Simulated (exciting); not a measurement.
The P K edge of atom 1 in LiPF6, space group R-3, with 6 F at 1.62 Å (octahedral, site symmetry -3), was computed at 2 levels: exchange and screened direct term (singlet BSE) and independent particles. Common settings: exciting, all-electron LAPW+lo, PBEsol, 3×3×3 shifted k points, 29 conduction bands, |G+q| up to 3 bohr⁻¹, full RPA screening with nempty = 57, Lorentzian half width 0.45 eV.

Energy from the Kohn–Sham onset, core level to the lowest empty state found on the meshes used; all runs on one relative scale:

| E (eV) | run 1 | run 2 |
| --- | --- | --- |
| -5.0 | 0.05 | 0.00 |
| -4.5 | 0.08 | 0.00 |
| -4.0 | 0.12 | 0.01 |
| -3.5 | 0.19 | 0.01 |
| -3.0 | 0.38 | 0.01 |
| -2.5 | 0.96 | 0.01 |
| -2.0 | 2.47 | 0.01 |
| -1.5 | 1.40 | 0.01 |
| -1.0 | 0.53 | 0.01 |
| -0.5 | 0.27 | 0.01 |
| 0.0 | 0.16 | 0.01 |
| 0.5 | 0.10 | 0.02 |
| 1.0 | 0.08 | 0.02 |
| 1.5 | 0.07 | 0.03 |
| 2.0 | 0.11 | 0.04 |
| 2.5 | 0.09 | 0.05 |
| 3.0 | 0.07 | 0.08 |
| 3.5 | 0.07 | 0.15 |
| 4.0 | 0.07 | 0.28 |
| 4.5 | 0.06 | 0.45 |
| 5.0 | 0.05 | 0.69 |
| 5.5 | 0.05 | 0.77 |
| 6.0 | 0.04 | 0.76 |
| 6.5 | 0.04 | 0.70 |
| 7.0 | 0.03 | 0.57 |
| 7.5 | 0.03 | 0.46 |
| 8.0 | 0.03 | 0.46 |
| 8.5 | 0.03 | 0.44 |
| 9.0 | 0.03 | 0.36 |
| 9.5 | 0.04 | 0.21 |
| 10.0 | 0.04 | 0.13 |
| 10.5 | 0.04 | 0.09 |
| 11.0 | 0.04 | 0.08 |
| 11.5 | 0.04 | 0.08 |
| 12.0 | 0.04 | 0.08 |
| 12.5 | 0.04 | 0.09 |
| 13.0 | 0.04 | 0.09 |
| 13.5 | 0.04 | 0.09 |
| 14.0 | 0.04 | 0.08 |
| 14.5 | 0.03 | 0.08 |
| 15.0 | 0.03 | 0.08 |
| 15.5 | 0.02 | 0.08 |
| 16.0 | 0.02 | 0.10 |
| 16.5 | 0.02 | 0.09 |
| 17.0 | 0.03 | 0.08 |
| 17.5 | 0.03 | 0.06 |
| 18.0 | 0.03 | 0.05 |
| 18.5 | 0.03 | 0.06 |

**Question.** Which run is which, and why?

Run 1: exchange and screened direct term (singlet BSE); highest local maximum in the window at -1.9 eV. Run 2: independent particles; highest local maximum in the window at 5.4 eV. The attractive direct term pulls weight down: the curves pass 0.38 at -3.0 and 4.4 eV in the order of the runs. Fine structure above the first lines is partly noise of the 27-point mesh.

Wall times in the study that this comes from, which may hold more runs than are used here (exciting, PBEsol, LAPW, LiPF6, 8 atoms, k-mesh 3×3×3), on shared hosts:

| run | empty bands | hardware | runs | wall time |
| --- | --- | --- | --- | --- |
| SCF | – | 4 MPI ranks of Arm Neoverse V1 | 2 | 3 to 3.2 min each |
| core-level BSE | 29 | 4 MPI ranks of Arm Neoverse V1 | 1 | 17 min |
| independent-particle core spectrum, from stored matrix elements | 29 | 4 threads of Arm Neoverse V1 | 1 | 1.5 s |

Each time is that of one step. Some steps read the files of earlier runs, which need not all be listed here.

[Hosts, paths, dates, database ids (printed as entryN), source tags and the programs' standing remarks are cut or masked in the printed files.]
